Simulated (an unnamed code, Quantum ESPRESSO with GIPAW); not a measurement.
# RbHO: relaxing the structure ahead of an NMR calculation

Aim: relax the atoms of RbHO and see how far that moves its NMR shieldings.

Main program and level: Quantum ESPRESSO with GIPAW 8.0dev (patched build); DFT, PBE, plane-wave PAW (pslibrary 1.0.0 recipes), relaxation.

## Step 1: Starting point

The structure is monoclinic, space group P2_1/m (No. 11). The conventional cell has a = 4.172 Å, b = 4.156 Å, c = 5.952 Å, α = 90.00°, β = 104.16°, γ = 90.00°. Nearest to Rb lie 4 H at 2.78 to 3.17 Å and 6 O at 2.78 to 3.31 Å. O has 3 H at 0.97 to 2.76 Å and 6 Rb at 2.78 to 3.31 Å nearest. H has 3 O at 0.97 to 2.76 Å and 2 H at 2.26 Å and 4 Rb at 2.78 to 3.17 Å nearest. Farther neighbours and most contacts between anions are not listed.

## Step 2: A first single point

This run solves the electrons self-consistently at fixed geometry.

File input.yaml:

```yaml
crystal:
  lattice:
    - [4.1723591175, 0.0, 0.0]
    - [0.0, 4.15620205, 0.0]
    - [-1.4556818735, 0.0, 5.7717259413]
  atoms:
    - { symbol: Rb, position: [0.82666324, 0.75, 0.71171869] }
    - { symbol: Rb, position: [0.17333676, 0.25, 0.28828131] }
    - { symbol: O, position: [0.67095847, 0.75, 0.23010741] }
    - { symbol: O, position: [0.32904153, 0.25, 0.76989259] }
    - { symbol: H, position: [0.5221511, 0.75, 0.07765031] }
    - { symbol: H, position: [0.4778489, 0.25, 0.92234969] }
kpoints:
  mp_grid: { grid: [4, 4, 3] }
scf:
  occupations: { method: fermi_dirac, width: 0.02 }
hamiltonian:
  xc: pbe
output:
  forces: true
  stress: true
  efg:
    quadrupole_moments_barn: { Rb: 0.1335, O: -0.02558, H: 0.00285783 }
  write_density: true
  write_potential: true
  elf: true
  volumetric_format: npy
```

On the command line:

```bash
dft run input.yaml --threads 2 --pin off --max-ram 4096MiB --backend cpu --events-out ev --progress --plain --runs-dir out
```

Numbers of over 12 decimals in the logs are rounded to 6 here.

Output:

```text
Rb: output.efg is read without spin–orbit coupling, which moves field gradients at and beside such atoms by some per cent and up to a factor of two; PAW files take it under magnetization.noncollinear and magnetization.spin_orbit
Engine: dft, aarch64-unknown-linux-gnu
Pseudopotentials: kind: paw
Pseudopotential: Rb, paw, valence charge 9, recommended cutoff 420 eV (normal), Rb.paw
Pseudopotential: O, paw, valence charge 6, recommended cutoff 420 eV (normal), O.paw
Pseudopotential: H, paw, valence charge 1, recommended cutoff 420 eV (normal), H.paw
Functional definition: PBE
  parameter kappa = 0.804
  parameter beta = 0.066725
  exchange = pbe_x(kappa = kappa, mu = beta*pi^2/3)
  correlation = pbe_c(beta = beta)
Crystal: 6 atoms, lattice volume = 100.088 Å³
Basis set: ecut = 420 eV, 1941 PW (Γ), exchange–correlation on 60×60×80 points (8 copies of the dense FFT grid, shifted against one another)
Bands: 22, of which v1, the nominal top of the filled ones, is band 16 counted from 1 (15 counted from 0)
Symmetry: 4 space group operations
Space group: P21/m (ITA 11), of the structure as read, at distance tolerance 4.6e-5 Å
k-points: 21 of 48
Non-local potential: Rb, projectors of the file, l = 0: 3, l = 1: 2, l = 2: 2
Non-local potential: O, projectors of the file, l = 0: 2, l = 1: 2, l = 2: 1
Non-local potential: H, projectors of the file, l = 0: 2, l = 1: 1
PAW form: soft (Blöchl's): semilocal exchange-correlation on the pseudo side does not see the compensation charge
PAW one-centre angular grid: Rb, 110 points (default); XC on 64 Gauss nodes
PAW one-centre angular grid: O, 110 points (default); XC on 64 Gauss nodes
PAW one-centre angular grid: H, 110 points (default); XC on 64 Gauss nodes
Initial density: superposition of atomic densities (neutral atoms: chi_scale 0, normalization atom), corrected by the library's trained network
Initial wavefunctions: pseudopotential atomic-orbital guess
Functional: x = pbe(κ = 0.804, μ = 0.219515), c = pbe(β = 0.066725)
SCF iter   1: F=—  HF=-7703.994384 eV  |F-HF|=—  |Δ(HF+E_count)|=         —  Δρ=1.18e-3  dr2=1.46e-3  ethr=1.77e-3  ⟨swp⟩=7.5  Hψ=2759  notcnv=0
preconditioner: auto → Resta (q_TF=auto, 2.256 Å⁻¹)  ε∞=2.9  [insulator: Δε(μ)=3.350 eV  Ē_g=14.076 eV  σ=0.020 eV  W_gap=1.00  n_scr=24 (ndim 8)  ℏωp=19.6 eV  f_vac=0.043  D(μ)=0.00/eV (n_scr^D=0)  ε∞_Penn≈2.9]
SCF iter   2: F=—  HF=-7703.994639 eV  |F-HF|=—  |Δ(HF+E_count)|=   2.55e-4  Δρ=6.60e-4  dr2=2.97e-4  ethr=4.58e-6  ⟨swp⟩=3.3  Hψ=1071  notcnv=0  defer=40
SCF iter   3: F=—  HF=-7703.994537 eV  |F-HF|=—  |Δ(HF+E_count)|=   1.03e-4  Δρ=3.02e-4  dr2=7.11e-5  ethr=9.29e-7  ⟨swp⟩=2.0  Hψ=712  notcnv=0  defer=40
SCF iter   4: F=—  HF=-7703.994560 eV  |F-HF|=—  |Δ(HF+E_count)|=   2.37e-5  Δρ=7.82e-5  dr2=5.18e-6  ethr=2.22e-7  ⟨swp⟩=2.5  Hψ=699  notcnv=0  defer=40
SCF iter   5: F=—  HF=-7703.994567 eV  |F-HF|=—  |Δ(HF+E_count)|=   6.67e-6  Δρ=2.37e-5  dr2=3.16e-7  ethr=1.62e-8  ⟨swp⟩=2.0  Hψ=667  notcnv=0  defer=40
SCF iter   6: F=-7703.994568 eV  HF=-7703.994568 eV  |F-HF|=3.39e-10  |Δ(HF+E_count)|=   5.32e-7  Δρ=5.24e-6  dr2=2.99e-8  ethr=3.13e-10  ⟨swp⟩=14.6  Hψ=3844  notcnv=0
SCF 1 converged in 6 iterations: F = -7703.994568 eV  dr2 = 2.99e-8
[...]
SCF converged after 6 iterations
Free energy (F): -7703.994568 eV
Harris-Foulkes:  -7703.994568 eV  (|F-HF|=3.39e-10)
Internal energy: -7703.994568 eV  (E = F + TS)
E sigma→0 (E₀):  -7703.994568 eV
Fermi energy:    5.051677 eV
--- Per-component energies (eV) ---
  E_band       = -188.895036
  E_kinetic    = 766.778159
  E_local      = -1855.852439  (includes V_loc(G=0)·N_el)
  E_nonlocal   = 446.144172
  E_hartree    = 544.708093
  E_xc         = -429.378310
  E_vxc        = -488.682814  (∫ρ·V_xc dr)
  E_paw        = -5553.252672  (= ΣΔE_a)
  E_vpaw       = -146.705563  (= ΣTr[D̂ρ^β])
  E_aug_tail   = 0.002298  (compensation charges beyond the density's cutoff)
  E_ewald      = -1623.143870
  E_smearing   = -0.000000  (= −TS)
  E_closure    = 0.000000  (closes the sum)
  Σ components = -7703.994568   (vs F -7703.994568, Δ=0.00e0)
--- Forces (eV/Å), atoms counted from 1 ---
  atom   1  Rb     0.00958977     0.00000000     0.00880254
  atom   2  Rb    -0.00958977     0.00000000    -0.00880254
  atom   3  O      0.10929670     0.00000000     0.22225736
  atom   4  O     -0.10929670     0.00000000    -0.22225736
  atom   5  H     -0.08346974     0.00000000    -0.18093956
  atom   6  H      0.08346974     0.00000000     0.18093956
  max |Σ_I F_I| component: 2.78e-17 eV/Å
--- Stress (GPa, compression-positive) ---
        1.414841       0.000000       0.176606
        0.000000       1.388972       0.000000
        0.176608       0.000000       2.071974
  P = ⅓ Tr σ = 1.6253 GPa (16.253 kbar)
--- PAW observables at the nuclei: V_zz in 10²¹ V/m², potentials from the cell's mean, atoms counted from 1 ---
  atom   1  Rb V_zz =    +3.334996   η = 0.2993   by run symmetry: allowed   C_q = +10.7654 MHz
            electrostatic potential = -5304.533726 V   contact ρ = none
  atom   2  Rb V_zz =    +3.334996   η = 0.2993   by run symmetry: allowed   C_q = +10.7654 MHz
            electrostatic potential = -5304.533726 V   contact ρ = none
  atom   3  O  V_zz =   +14.028447   η = 0.0083   by run symmetry: allowed   C_q = -8.6769 MHz
            electrostatic potential = -620.747476 V   contact ρ = none
  atom   4  O  V_zz =   +14.028447   η = 0.0083   by run symmetry: allowed   C_q = -8.6769 MHz
            electrostatic potential = -620.747476 V   contact ρ = none
  atom   5  H  V_zz =    +4.658803   η = 0.0181   by run symmetry: allowed   C_q = +0.3219 MHz
            electrostatic potential = -38.548440 V   contact ρ = none
  atom   6  H  V_zz =    +4.658803   η = 0.0181   by run symmetry: allowed   C_q = +0.3219 MHz
            electrostatic potential = -38.548440 V   contact ρ = none
--- Band table (eV; the first three rows and the last of 21) ---
  k-point 0: bands = [... 12 lower, 3.0314, 3.0571, 3.2420, 3.3352, 6.7073, 8.6879, 10.5034, 10.9498, ... 2 higher]
  k-point 1: bands = [... 12 lower, 2.9578, 3.0329, 3.1488, 3.3811, 7.6682, 8.9036, 9.5329, 10.0964, ... 2 higher]
  k-point 2: bands = [... 12 lower, 2.7701, 2.8654, 2.9592, 3.0756, 7.7442, 9.4016, 9.9945, 10.7119, ... 2 higher]
  k-point 20: bands = [... 12 lower, 2.9836, 2.9836, 3.0910, 3.0910, 9.1791, 9.1791, 10.6673, 10.6673, ... 2 higher]
```

It took 2.1 s on 2 threads of Arm Neoverse V2, shared host; peak memory 0.39 GiB; 3.9 s of CPU time.

| Item | Value |
| --- | --- |
| free energy | -7703.9946 eV |
| Fermi energy | 5.052 eV |
| gap by band count | 3.326 eV |
| electrons | 32 |
| symmetry operations | 4 |
| pressure | 1.625 GPa |
| gap on the k-mesh | 3.326 eV |

Valence density in the ac plane at fractional y = 0.250, with atoms of Rb and O and H within 0.2 Å of it. It is the smooth field of the valence electrons, not physical close to the nuclei.

Values in e/Å³, 19 rows by 14 columns, each cell a mean:
```
0.0 0.0 0.1 0.1 0.2 0.5 1.0 1.0 0.3 0.1 0.0 0.0 0.0 0.0
0.0 0.1 0.2 0.3 0.8 1.3 2.0 1.4 0.4 0.1 0.0 0.0 0.0 0.0
0.1 0.1 0.4 1.1 2.7 3.4 2.6 1.3 0.3 0.1 0.0 0.0 0.0 0.0
0.1 0.2 0.9 2.9 6.0 5.9 3.2 1.1 0.3 0.1 0.0 0.0 0.0 0.0
0.1 0.3 1.3 3.8 6.7 6.2 2.7 0.8 0.2 0.1 0.0 0.0 0.0 0.0
0.1 0.3 0.9 2.2 3.4 2.8 1.1 0.4 0.1 0.1 0.0 0.0 0.0 0.0
0.1 0.2 0.4 0.8 1.0 0.8 0.4 0.2 0.1 0.0 0.0 0.0 0.0 0.0
0.0 0.1 0.1 0.2 0.2 0.2 0.1 0.1 0.0 0.0 0.0 0.0 0.0 0.0
0.0 0.1 0.1 0.1 0.1 0.1 0.1 0.0 0.0 0.0 0.0 0.0 0.0 0.0
0.1 0.2 0.3 0.4 0.3 0.2 0.1 0.0 0.0 0.0 0.0 0.0 0.0 0.0
0.3 0.6 1.0 1.2 0.9 0.6 0.2 0.1 0.0 0.0 0.0 0.0 0.0 0.1
0.8 1.4 1.9 2.0 1.7 1.1 0.4 0.1 0.0 0.0 0.0 0.0 0.1 0.2
1.5 2.0 1.6 1.7 2.0 1.3 0.4 0.1 0.0 0.0 0.0 0.0 0.2 0.5
1.7 2.0 1.3 1.6 1.9 1.1 0.3 0.1 0.0 0.0 0.0 0.1 0.2 0.7
1.6 2.0 2.0 2.0 1.4 0.7 0.2 0.1 0.0 0.0 0.0 0.1 0.2 0.7
1.1 1.5 1.6 1.3 0.7 0.3 0.1 0.0 0.0 0.0 0.0 0.1 0.2 0.5
0.5 0.6 0.6 0.4 0.2 0.1 0.0 0.0 0.0 0.0 0.0 0.0 0.1 0.2
0.1 0.2 0.2 0.1 0.1 0.1 0.1 0.1 0.1 0.0 0.0 0.0 0.0 0.1
0.0 0.1 0.1 0.1 0.1 0.1 0.2 0.2 0.1 0.1 0.0 0.0 0.0 0.0
```
Columns run along a (4.2 Å), rows up along c (6.0 Å). Atoms in or near the plane, at fractional coordinates: Rb at (0.17, 0.29), O at (0.33, 0.77), H at (0.48, 0.92).

ELF in the ac plane at fractional y = 0.250, with atoms of Rb and O and H within 0.2 Å of it. It is the smooth field of the valence electrons, not physical close to the nuclei.

Ten even steps from '_' (0.00) to '@' (0.97), each cell a mean:
```
____..::==##@@@@@@++..______
__::==++**%%@@@@%%==..______
::++##%%####%%%%**--________
--**%%%%++==####++::________
==##%%%%++++%%##++::________
--**%%%%%%%%%%##==..________
::==**##%%%%##++::__________
__..::::----::..____________
____________________________
::--==++==--::______________
**%%%%%%%%%%**::__________--
%%%%####%%%%##==________::**
%%##::::##@@##--________==%%
%%++__::%%%%**::________++%%
%%##++##%%%%==__________++%%
@@%%%%%%%%++..__________==##
%%%%%%##==..____________::**
====--::____..::..________::
________..::**##**--________
```
Columns run along a (4.2 Å), rows up along c (6.0 Å). Atoms in or near the plane, at fractional coordinates: Rb at (0.17, 0.29), O at (0.33, 0.77), H at (0.48, 0.92).

At this level the gap is 3.33 eV on the k-mesh of the self-consistent run, which can miss the band edges.

(Part 1 of 2 ends here.)

[Banner, clock, file and message-heading lines were taken out of the pw.x and gipaw.x logs.]

[Logs are printed without paths, hosts, clocks, repeated set-up lines and the standing remarks that a program may print on its own settings, such as how far it seeks lower states.]

[Hosts, paths, dates, database ids (printed as entryN), source tags and the programs' standing remarks are cut or masked in the printed files.]
